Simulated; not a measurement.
# Simulated XPS, UPS and emission spectra of PbBi2Te2S2, part 2 of 3

What would valence photoemission of PbBi2Te2S2 look like, and what sets its shape? Spin–orbit coupling is left out of the bands throughout.

DFT, PBE, plane-wave PAW, default files, scalar-relativistic (the session's first sound run).

So far: The starting structure; Self-consistent run, DOS and bands.

## 2. Self-consistent run, DOS and bands (continued)

The intensity has structure finer than the step of the table below, so its rows give means over 2 eV, whole bins alone (the curve runs from -24.5 to 1.38 eV). Peaks (eV: height): S K-beta -2.4: 100.0; S K-beta, E along x -2.5: 101; S K-beta, E along y -2.5: 101; S K-beta, E along z -1.6: 106; S L2,3 -12.2: 99.7.

Shapes are the site's partial DOS without matrix elements, which overweights lines from ligand s bands. The intensity by emission energy less the core level's binding energy, zero at the valence-band maximum; means over each step; values in % of the unpolarised maximum:

```csv
emission energy less the core level's binding energy (eV),S K-beta,"S K-beta, E along x","S K-beta, E along y","S K-beta, E along z","S L2,3"
-22,0.205,0.205,0.205,0.205,0.286
-20,0.221,0.221,0.221,0.221,0.416
-18,0.394,0.395,0.395,0.391,0.964
-16,0.589,0.593,0.593,0.581,2.27
-14,0.800,0.797,0.797,0.806,16.5
-12,1.98,1.93,1.93,2.06,71.5
-10,3.31,3.35,3.35,3.22,11.5
-8,7.62,7.73,7.73,7.39,7.28
-6,9.16,9.10,9.10,9.27,1.83
-4,60.3,61.1,61.1,58.8,1.95
-2,95.4,93.0,93.0,100,3.37
0,32.7,34.1,34.1,30.1,0.734
```

Shapes are the site's partial DOS without matrix elements, which overweights lines from ligand s bands. Emission peaks, by row:

```csv
line,energy (eV),height (%)
S K-beta,-7.891,9.895
S K-beta,-2.441,100
"S K-beta, E along x",-7.941,10.2
"S K-beta, E along x",-2.541,100.8
"S K-beta, E along x",-1.091,88.6
"S K-beta, E along y",-7.941,10.2
"S K-beta, E along y",-2.541,100.8
"S K-beta, E along y",-1.091,88.6
"S K-beta, E along z",-7.791,9.467
"S K-beta, E along z",-1.591,106.2
"S L2,3",-12.19,100
"S L2,3",-7.691,9.998
```

The spectra weight each projected shell by its atomic cross section (Dirac–Hartree–Slater) and angular factor, for linear light with the analyser at 0° from the polarisation. Broadening, on top of any smearing of the DOS itself: a Gaussian of 0.1 eV and a Lorentzian of 0.1 eV plus 0.05 times the binding energy (full widths), Fermi edge at 300 K. Curves are cut 10 eV under the photon energy, above any shell that the free atom's threshold puts out of reach, or at the lower edge of the window: 10.8 eV at 21.2 eV, 24.5 eV at 60 eV, 24.5 eV at 1486.7 eV, 24.5 eV at 2150 eV and 24.5 eV at 5950 eV. Dipole terms alone, which is rough above 3 keV; no background, satellites or final-state effects.

Share of each shell in the spectrum's area (%), by photon energy:

```csv
shell,21.2 eV,60 eV,1486.7 eV,2150 eV,5950 eV
Bi 6s,2.0,0.0,1.9,2.1,4.1
Bi 6p,21.4,0.5,1.5,1.7,3.0
Bi 5d,0.0,66.3,56.6,57.4,54.2
Pb 6s,1.3,0.0,0.8,0.9,1.8
Pb 6p,4.1,0.1,0.3,0.4,0.7
Pb 5d,0.0,28.7,26.2,26.4,24.2
Te 5s,0.1,0.4,3.0,3.0,4.7
Te 5p,38.3,0.4,4.6,4.3,4.5
S 3s,0.0,1.4,3.4,2.9,2.5
S 3p,32.8,2.2,1.6,0.9,0.2
```

At this level the gap is 0.32 eV on the path.

## 3. With LDA

This step: DFT, LDA, plane-wave PAW, default files, scalar-relativistic.

The run is repeated with LDA on the same cell, to see how much the levels hang on the functional.

The input, input.yaml:

```yaml
crystal:
  lattice:
    - [2.136105, 1.2332807968, 26.9100333333]
    - [-2.136105, 1.2332807968, 26.9100333333]
    - [0.0, -2.4665615935, 26.9100333333]
  atoms:
    - { symbol: Bi, position: [0.85483, 0.85483, 0.85483] }
    - { symbol: Bi, position: [0.14517, 0.14517, 0.14517] }
    - { symbol: Bi, position: [0.06385, 0.06385, 0.06385] }
    - { symbol: Bi, position: [0.93615, 0.93615, 0.93615] }
    - { symbol: Pb, position: [0.35449, 0.35449, 0.35449] }
    - { symbol: Pb, position: [0.64551, 0.64551, 0.64551] }
    - { symbol: Te, position: [0.21025, 0.21025, 0.21025] }
    - { symbol: Te, position: [0.78975, 0.78975, 0.78975] }
    - { symbol: Te, position: [0.41926, 0.41926, 0.41926] }
    - { symbol: Te, position: [0.58074, 0.58074, 0.58074] }
    - { symbol: S, position: [0.5, 0.5, 0.5] }
    - { symbol: S, position: [0.0, 0.0, 0.0] }
    - { symbol: S, position: [0.7088, 0.7088, 0.7088] }
    - { symbol: S, position: [0.2912, 0.2912, 0.2912] }
kpoints:
  mp_grid: { grid: [6, 6, 6] }
  band_path:
    path:
      - [[0.0, 0.0, 0.0], [0.5, 0.5, 0.5], [0.831933, 0.168067, 0.5]]
      - [[0.5, -0.168067, 0.168067], [0.5, 0.0, 0.0], [0.0, 0.0, 0.0], [0.334033, -0.334033, 0.0]]
      - [[0.665967, 0.0, 0.334033], [0.5, 0.0, 0.5], [0.0, 0.0, 0.0]]
    npoints: 8
scf:
  occupations: { method: fermi_dirac, width: 0.02 }
  n_extra_bands: 32
hamiltonian:
  xc: lda
  pseudopotentials: { kind: paw }
output:
  forces: true
  stress: true
  dos:
    projected: true
    de: 0.05
    e_range: [-28, 12]
    nscf_kmesh: { grid: [10, 10, 10] }
  fatbands: true
```

Run with:

```bash
$ dft run input.yaml --threads 4 --pin off --max-ram 8192MiB --backend cpu --events-out ev --progress --plain --runs-dir out
```

Numbers of over 12 decimals in the logs are rounded to 6 here.

Log:

```text
[...]
Crystal: 14 atoms, lattice volume = 425.354 Å³
Basis set: ecut = 420 eV, 8285 PW (Γ), FFT grids on a1−a3, a2−a3, a3
Bands: 120, of which v1, the nominal top of the filled ones, is band 88 counted from 1 (87 counted from 0)
Symmetry: 12 space group operations
[...]
k-points: 32 of 216
[...]
SCF iter   1: F=—  HF=-102339.803911 eV  |F-HF|=—  |Δ(HF+E_count)|=         —  Δρ=4.71e-3  dr2=1.09e-1  ethr=1.77e-3  ⟨swp⟩=6.0  Hψ=16026  notcnv=0  defer=422
[...]
SCF iter  10: F=-102339.766213 eV  HF=-102339.766213 eV  |F-HF|=8.88e-10  |Δ(HF+E_count)|=   6.58e-9  Δρ=1.07e-6  dr2=8.94e-9  ethr=5.68e-11  ⟨swp⟩=16.6  Hψ=24875  notcnv=0
SCF 1 converged in 10 iterations: F = -102339.766213 eV  dr2 = 8.94e-9
[...]
NSCF: frozen V_eff on 59 k-points
[...]
SCF converged after 10 iterations
Free energy (F): -102339.766213 eV
[...]
Internal energy: -102339.766201 eV  (E = F + TS)
E sigma→0 (E₀):  -102339.766207 eV
Entropy (-TS):   -0.000012 eV (-0.001 meV/atom)
Fermi energy:    8.163345 eV
[...]
--- Forces (eV/Å), atoms counted from 1 ---
  atom   1  Bi     0.00000000    -0.00000000    -0.01157455
  atom   2  Bi     0.00000000     0.00000000     0.01157455
  atom   3  Bi     0.00000000     0.00000000     0.01455131
  atom   4  Bi     0.00000000    -0.00000000    -0.01455131
  atom   5  Pb     0.00000000     0.00000000     0.01526008
  atom   6  Pb     0.00000000    -0.00000000    -0.01526008
  atom   7  Te     0.00000000    -0.00000000    -0.17626070
  atom   8  Te     0.00000000     0.00000000     0.17626070
  atom   9  Te     0.00000000    -0.00000000    -0.21174500
  atom  10  Te     0.00000000     0.00000000     0.21174500
  atom  11  S      0.00000000     0.00000000     0.00000000
  atom  12  S     -0.00000000     0.00000000    -0.00000000
  atom  13  S      0.00000000    -0.00000000    -0.02469097
  atom  14  S      0.00000000     0.00000000     0.02469097
  max |Σ_I F_I| component: 2.78e-17 eV/Å
--- Stress (GPa, compression-positive) ---
       -3.117156       0.000000       0.000000
        0.000000      -3.117156       0.000000
        0.000000       0.000000      -2.995684
  P = ⅓ Tr σ = -3.0767 GPa (-30.767 kbar)
--- Band table (eV; the first three rows and the last of 32) ---
  k-point 0: bands = [... 84 lower, 7.2983, 7.3162, 7.5250, 8.0551, 8.2712, 8.8294, 9.0989, 9.2628, ... 28 higher]
  k-point 1: bands = [... 84 lower, 7.2124, 7.2933, 7.5053, 7.7040, 9.0112, 9.2165, 9.4739, 9.6411, ... 28 higher]
  k-point 2: bands = [... 84 lower, 6.9557, 7.0488, 7.1878, 7.7087, 8.8525, 9.4198, 9.7886, 9.8847, ... 28 higher]
  k-point 31: bands = [... 84 lower, 7.2942, 7.2942, 7.7103, 7.8294, 8.5562, 8.5850, 9.1772, 9.2771, ... 28 higher]
```

Run time: 2.9 min. Hardware: 4 threads of Arm Neoverse V2, shared host; peak memory 3.2 GiB.

This step gave:

```yaml
free_energy: -102339.7662 eV
fermi_energy: 8.163 eV
pressure: -3.077 GPa
gap_on_the_k_mesh: 0.2160 eV
share_of_occupied_states_in_no_projected_shell: 0.0034 of the occupied states in the window
gap_on_the_path: 0.216 eV
least_direct_gap_on_the_path: 0.216 eV
```

The electronic bands at the labelled points (eV, zero at the valence-band maximum; v1 is the highest filled band, c1 the lowest empty one):

```csv
point,v4,v3,v2,v1,c1,c2,c3,c4
Γ,-0.76,-0.74,-0.53,0.00,0.22,0.77,1.04,1.21
halfway,-0.76,-0.76,-0.45,-0.11,0.33,0.69,1.09,1.21
T,-0.76,-0.76,-0.34,-0.23,0.50,0.53,1.12,1.22
halfway,-0.81,-0.76,-0.71,-0.60,1.48,1.57,1.59,1.62
H2,-0.98,-0.94,-0.78,-0.74,1.47,1.71,1.76,2.08
jump to H0,-0.98,-0.94,-0.78,-0.74,1.47,1.71,1.76,2.08
halfway,-1.08,-1.04,-0.65,-0.65,1.36,1.47,1.69,1.97
L,-1.32,-1.13,-0.87,-0.63,0.96,1.17,1.71,1.90
halfway,-0.91,-0.79,-0.68,-0.35,0.88,1.39,1.50,1.79
Γ,-0.76,-0.74,-0.53,0.00,0.22,0.77,1.04,1.21
halfway,-0.95,-0.86,-0.58,-0.58,1.38,1.43,1.76,1.79
S0,-1.04,-0.87,-0.81,-0.73,1.47,1.72,1.75,2.08
jump to S2,-1.04,-0.87,-0.81,-0.73,1.47,1.72,1.75,2.08
halfway,-1.05,-0.93,-0.86,-0.54,1.17,1.61,1.89,1.97
F,-1.39,-1.08,-0.93,-0.44,0.75,1.33,1.74,1.77
halfway,-0.92,-0.80,-0.62,-0.45,0.98,1.23,1.61,1.81
Γ,-0.76,-0.74,-0.53,0.00,0.22,0.77,1.04,1.21
```

Of the projections kept (Bi s, Bi p, Pb s, Pb p, Te s, Te p, S s, S p, not projected), the largest for each band there; the rest of the weight can lie on other orbitals:

```csv
point,v4,v3,v2,v1,c1,c2,c3,c4
Γ,Te p 0.73,S p 0.48,Bi p 0.36,Te p 0.56,Bi p 0.44,Te p 0.50,Bi p 0.42,Bi p 0.63
T,Te p 0.73,Te p 0.73,Bi p 0.27,Te p 0.40,Te p 0.36,Bi p 0.42,Bi p 0.36,Bi p 0.64
H2,S p 0.55,Te p 0.45,S p 0.48,S p 0.44,Bi p 0.53,Bi p 0.42,Bi p 0.43,Pb p 0.42
H0,S p 0.55,Te p 0.45,S p 0.48,S p 0.44,Bi p 0.53,Bi p 0.42,Bi p 0.43,Pb p 0.42
L,S p 0.50,Te p 0.60,Te p 0.51,S p 0.47,Pb p 0.37,Bi p 0.52,Bi p 0.43,Bi p 0.59
Γ,Te p 0.73,S p 0.48,Bi p 0.36,Te p 0.56,Bi p 0.44,Te p 0.50,Bi p 0.42,Bi p 0.63
```

The two runs compared:

```csv
quantity,this run,base run,difference
gap on the path (eV),0.216,0.3182,-0.102
least direct gap on the path (eV),0.216,0.3182,-0.102
gap on the k-mesh (eV),0.21604,0.31816,-0.102
```

One result that differs is the gap on the path, 0.216 eV against 0.318 eV.

## 4. With PBEsol

This step: DFT, PBEsol, plane-wave PAW, default files, scalar-relativistic.

The run is repeated with PBEsol on the same cell, to see how much the levels hang on the functional.

Edit input.yaml of step 3 so:

```diff
@@ -32,3 +32,3 @@
 hamiltonian:
-  xc: lda
+  xc: pbesol
   pseudopotentials: { kind: paw }
```

Log:

```text
[...]
Crystal: 14 atoms, lattice volume = 425.354 Å³
Basis set: ecut = 420 eV, 8285 PW (Γ), FFT grids on a1−a3, a2−a3, a3, exchange–correlation on 60×60×384 points (8 copies of the dense FFT grid, shifted against one another)
Bands: 120, of which v1, the nominal top of the filled ones, is band 88 counted from 1 (87 counted from 0)
Symmetry: 12 space group operations
[...]
k-points: 32 of 216
[...]
SCF iter   1: F=—  HF=-103628.552395 eV  |F-HF|=—  |Δ(HF+E_count)|=         —  Δρ=3.21e-3  dr2=8.30e-2  ethr=1.77e-3  ⟨swp⟩=6.1  Hψ=15726  notcnv=0  defer=421
[...]
SCF iter  10: F=-103628.522431 eV  HF=-103628.522431 eV  |F-HF|=1.47e-9  |Δ(HF+E_count)|=   3.82e-8  Δρ=1.17e-6  dr2=1.43e-8  ethr=5.68e-11  ⟨swp⟩=16.7  Hψ=24680  notcnv=0
SCF 1 converged in 10 iterations: F = -103628.522431 eV  dr2 = 1.43e-8
[...]
SCF converged after 10 iterations
Free energy (F): -103628.522431 eV
[...]
Internal energy: -103628.522424 eV  (E = F + TS)
E sigma→0 (E₀):  -103628.522428 eV
Entropy (-TS):   -0.000007 eV (-0.001 meV/atom)
Fermi energy:    8.362335 eV
[...]
--- Forces (eV/Å), atoms counted from 1 ---
  atom   1  Bi     0.00000000    -0.00000000    -0.05765415
  atom   2  Bi     0.00000000     0.00000000     0.05765415
  atom   3  Bi     0.00000000    -0.00000000    -0.02740408
  atom   4  Bi     0.00000000     0.00000000     0.02740408
  atom   5  Pb     0.00000000     0.00000000     0.01984376
  atom   6  Pb     0.00000000    -0.00000000    -0.01984376
  atom   7  Te     0.00000000    -0.00000000    -0.07568190
  atom   8  Te     0.00000000     0.00000000     0.07568190
  atom   9  Te     0.00000000    -0.00000000    -0.11071576
  atom  10  Te     0.00000000     0.00000000     0.11071576
  atom  11  S     -0.00000000     0.00000000     0.00000000
  atom  12  S     -0.00000000     0.00000000     0.00000000
  atom  13  S      0.00000000    -0.00000000    -0.00705333
  atom  14  S      0.00000000     0.00000000     0.00705333
  max |Σ_I F_I| component: 1.39e-17 eV/Å
--- Stress (GPa, compression-positive) ---
       -1.788377       0.000000       0.000000
        0.000000      -1.788377       0.000000
        0.000000       0.000000      -1.581625
  P = ⅓ Tr σ = -1.7195 GPa (-17.195 kbar)
--- Band table (eV; the first three rows and the last of 32) ---
  k-point 0: bands = [... 84 lower, 7.4674, 7.5043, 7.7215, 8.2411, 8.4832, 9.0222, 9.3028, 9.4689, ... 28 higher]
  k-point 1: bands = [... 84 lower, 7.3773, 7.4676, 7.6847, 7.8855, 9.2203, 9.4215, 9.6773, 9.8518, ... 28 higher]
  k-point 2: bands = [... 84 lower, 7.1260, 7.2081, 7.3682, 7.8874, 9.0626, 9.6208, 9.9932, 10.0988, ... 28 higher]
  k-point 31: bands = [... 84 lower, 7.4637, 7.4637, 7.9048, 8.0240, 8.7554, 8.7875, 9.3747, 9.4825, ... 28 higher]
```

Wall time 2.9 min (4 threads); peak memory 3.2 GiB; 11 min of CPU time.

This step gave:

- free energy: -103628.5224 eV
- Fermi energy: 8.362 eV
- pressure: -1.719 GPa
- gap on the k-mesh: 0.2421 eV
- share of occupied states in no projected shell: 0.0035 of the occupied states in the window
- gap on the path: 0.2421 eV
- least direct gap on the path: 0.2421 eV

Electronic bands along the path, in eV, zero at the valence-band maximum; v1 is the highest filled band, c1 the lowest empty one:

```csv
point,v4,v3,v2,v1,c1,c2,c3,c4
Γ,-0.77,-0.74,-0.52,0.00,0.24,0.78,1.06,1.23
halfway,-0.78,-0.78,-0.44,-0.10,0.35,0.70,1.10,1.23
T,-0.78,-0.78,-0.34,-0.22,0.51,0.55,1.13,1.24
halfway,-0.82,-0.77,-0.73,-0.61,1.50,1.60,1.62,1.65
H2,-0.99,-0.95,-0.79,-0.75,1.49,1.73,1.78,2.11
jump to H0,-0.99,-0.95,-0.79,-0.75,1.49,1.73,1.78,2.11
halfway,-1.10,-1.05,-0.66,-0.66,1.39,1.49,1.72,2.00
L,-1.33,-1.15,-0.88,-0.63,0.98,1.18,1.73,1.92
halfway,-0.94,-0.79,-0.70,-0.36,0.91,1.41,1.52,1.82
Γ,-0.77,-0.74,-0.52,0.00,0.24,0.78,1.06,1.23
halfway,-0.97,-0.87,-0.60,-0.59,1.40,1.46,1.78,1.81
S0,-1.05,-0.89,-0.83,-0.75,1.49,1.74,1.77,2.11
jump to S2,-1.05,-0.89,-0.83,-0.75,1.49,1.74,1.77,2.11
halfway,-1.07,-0.95,-0.88,-0.55,1.19,1.64,1.92,2.00
F,-1.40,-1.11,-0.95,-0.45,0.77,1.34,1.76,1.80
halfway,-0.95,-0.81,-0.63,-0.45,1.00,1.25,1.63,1.84
Γ,-0.77,-0.74,-0.52,0.00,0.24,0.78,1.06,1.23
```

Of the projections kept (Bi s, Bi p, Pb s, Pb p, Te s, Te p, S s, S p, not projected), the largest for each band there; the rest of the weight can lie on other orbitals:

```csv
point,v4,v3,v2,v1,c1,c2,c3,c4
Γ,Te p 0.73,S p 0.48,Bi p 0.36,Te p 0.57,Bi p 0.44,Te p 0.49,Bi p 0.42,Bi p 0.64
T,Te p 0.73,Te p 0.73,Bi p 0.27,Te p 0.42,Te p 0.35,Bi p 0.42,Bi p 0.36,Bi p 0.64
H2,S p 0.54,Te p 0.44,S p 0.48,Te p 0.43,Bi p 0.53,Bi p 0.42,Bi p 0.43,Pb p 0.43
H0,S p 0.54,Te p 0.44,S p 0.48,Te p 0.43,Bi p 0.53,Bi p 0.42,Bi p 0.43,Pb p 0.43
L,Te p 0.48,Te p 0.61,Te p 0.51,S p 0.46,Pb p 0.37,Bi p 0.52,Bi p 0.43,Bi p 0.59
Γ,Te p 0.73,S p 0.48,Bi p 0.36,Te p 0.57,Bi p 0.44,Te p 0.49,Bi p 0.42,Bi p 0.64
```

Maxima picked by a test of local sharpness, so broad peaks and shoulders can be missing; peaks within 0.45 eV of a curve's cut are left out. Valence peaks, by row, the first 40 of 47 rows:

```csv
photon energy (eV),binding energy (eV),height (% of the maximum within 13 eV),main shell,its share (%)
21.2,9.829,12.05,Bi 6s,50.76
21.2,7.829,12.23,Pb 6s,50.43
21.2,3.279,100,S 3p,33.74
21.2,2.629,97.18,Te 5p,35.75
21.2,2.229,96.12,Te 5p,38.23
21.2,1.079,99.06,Te 5p,53.8
40.8,22.93,11547,Bi 5d,99.96
40.8,16.63,10396,Pb 5d,99.94
40.8,12.13,75.37,S 3s,58.18
40.8,11.28,54.76,S 3s,36.34
40.8,9.879,23.22,Te 5s,30.73
40.8,7.829,16.74,S 3p,25.95
40.8,3.279,100,Bi 6p,32.37
40.8,2.629,95.9,S 3p,32.22
40.8,1.429,91.92,Te 5p,43.33
40.8,1.079,91.38,Te 5p,46.3
1487,22.93,5652,Bi 5d,99.97
1487,16.63,2399,Pb 5d,99.83
1487,12.18,85.88,S 3s,68.75
1487,11.23,100,Te 5s,40.9
1487,9.879,56.69,Te 5s,57.6
1487,7.829,30.56,Pb 6s,65
1487,3.279,69.75,Te 5p,41.49
1487,2.629,70.29,Te 5p,46.16
1487,2.229,70.72,Te 5p,48.53
1487,1.029,79.83,Te 5p,62.31
2150,22.93,5641,Bi 5d,99.97
2150,16.63,2379,Pb 5d,99.85
2150,12.18,79.23,S 3s,64.31
2150,11.23,100,Te 5s,41.91
2150,9.879,58.63,Te 5s,57.07
2150,7.829,31.12,Pb 6s,70.01
2150,3.279,64.95,Te 5p,43.38
2150,2.629,65,Te 5p,48.59
2150,2.229,65.03,Te 5p,51.38
2150,1.029,73.67,Te 5p,65.72
5950,22.93,3647,Bi 5d,99.96
5950,16.63,1506,Pb 5d,99.84
5950,12.18,60.67,S 3s,49.62
5950,11.83,56.89,S 3s,41.11
```

Spectra as before, but with a recipe of its own (widths, and in some runs the light), which changes peak heights and what is resolved: Gaussian 0.15 eV, Lorentzian 0.2 eV plus 0 times the binding energy, unpolarised light, analyser at 54.7°, Fermi edge at 300 K; some photon energies differ too.

The two runs compared:

```csv
quantity,this run,base run,difference
gap on the path (eV),0.2421,0.3182,-0.0761
least direct gap on the path (eV),0.2421,0.3182,-0.0761
gap on the k-mesh (eV),0.24209,0.31816,-0.0761
```

One result that differs is the gap on the path, 0.242 eV against 0.318 eV.

(Continued in part 3 of 3.)

[Logs are printed without paths, hosts, clocks, repeated set-up lines and the standing remarks that a program may print on its own settings, such as how far it seeks lower states.]

[Hosts, paths, dates, database ids (printed as entryN), source tags and the programs' standing remarks are cut or masked in the printed files.]

[Maps of the electrostatic potential energy from the program leave out the sawtooth potential of an applied field or a dipole correction, so their vacuum need not be flat; work functions include it.]

[Peak lists hold at most the 14 tallest peaks of each spectrum; further lines can be left out.]
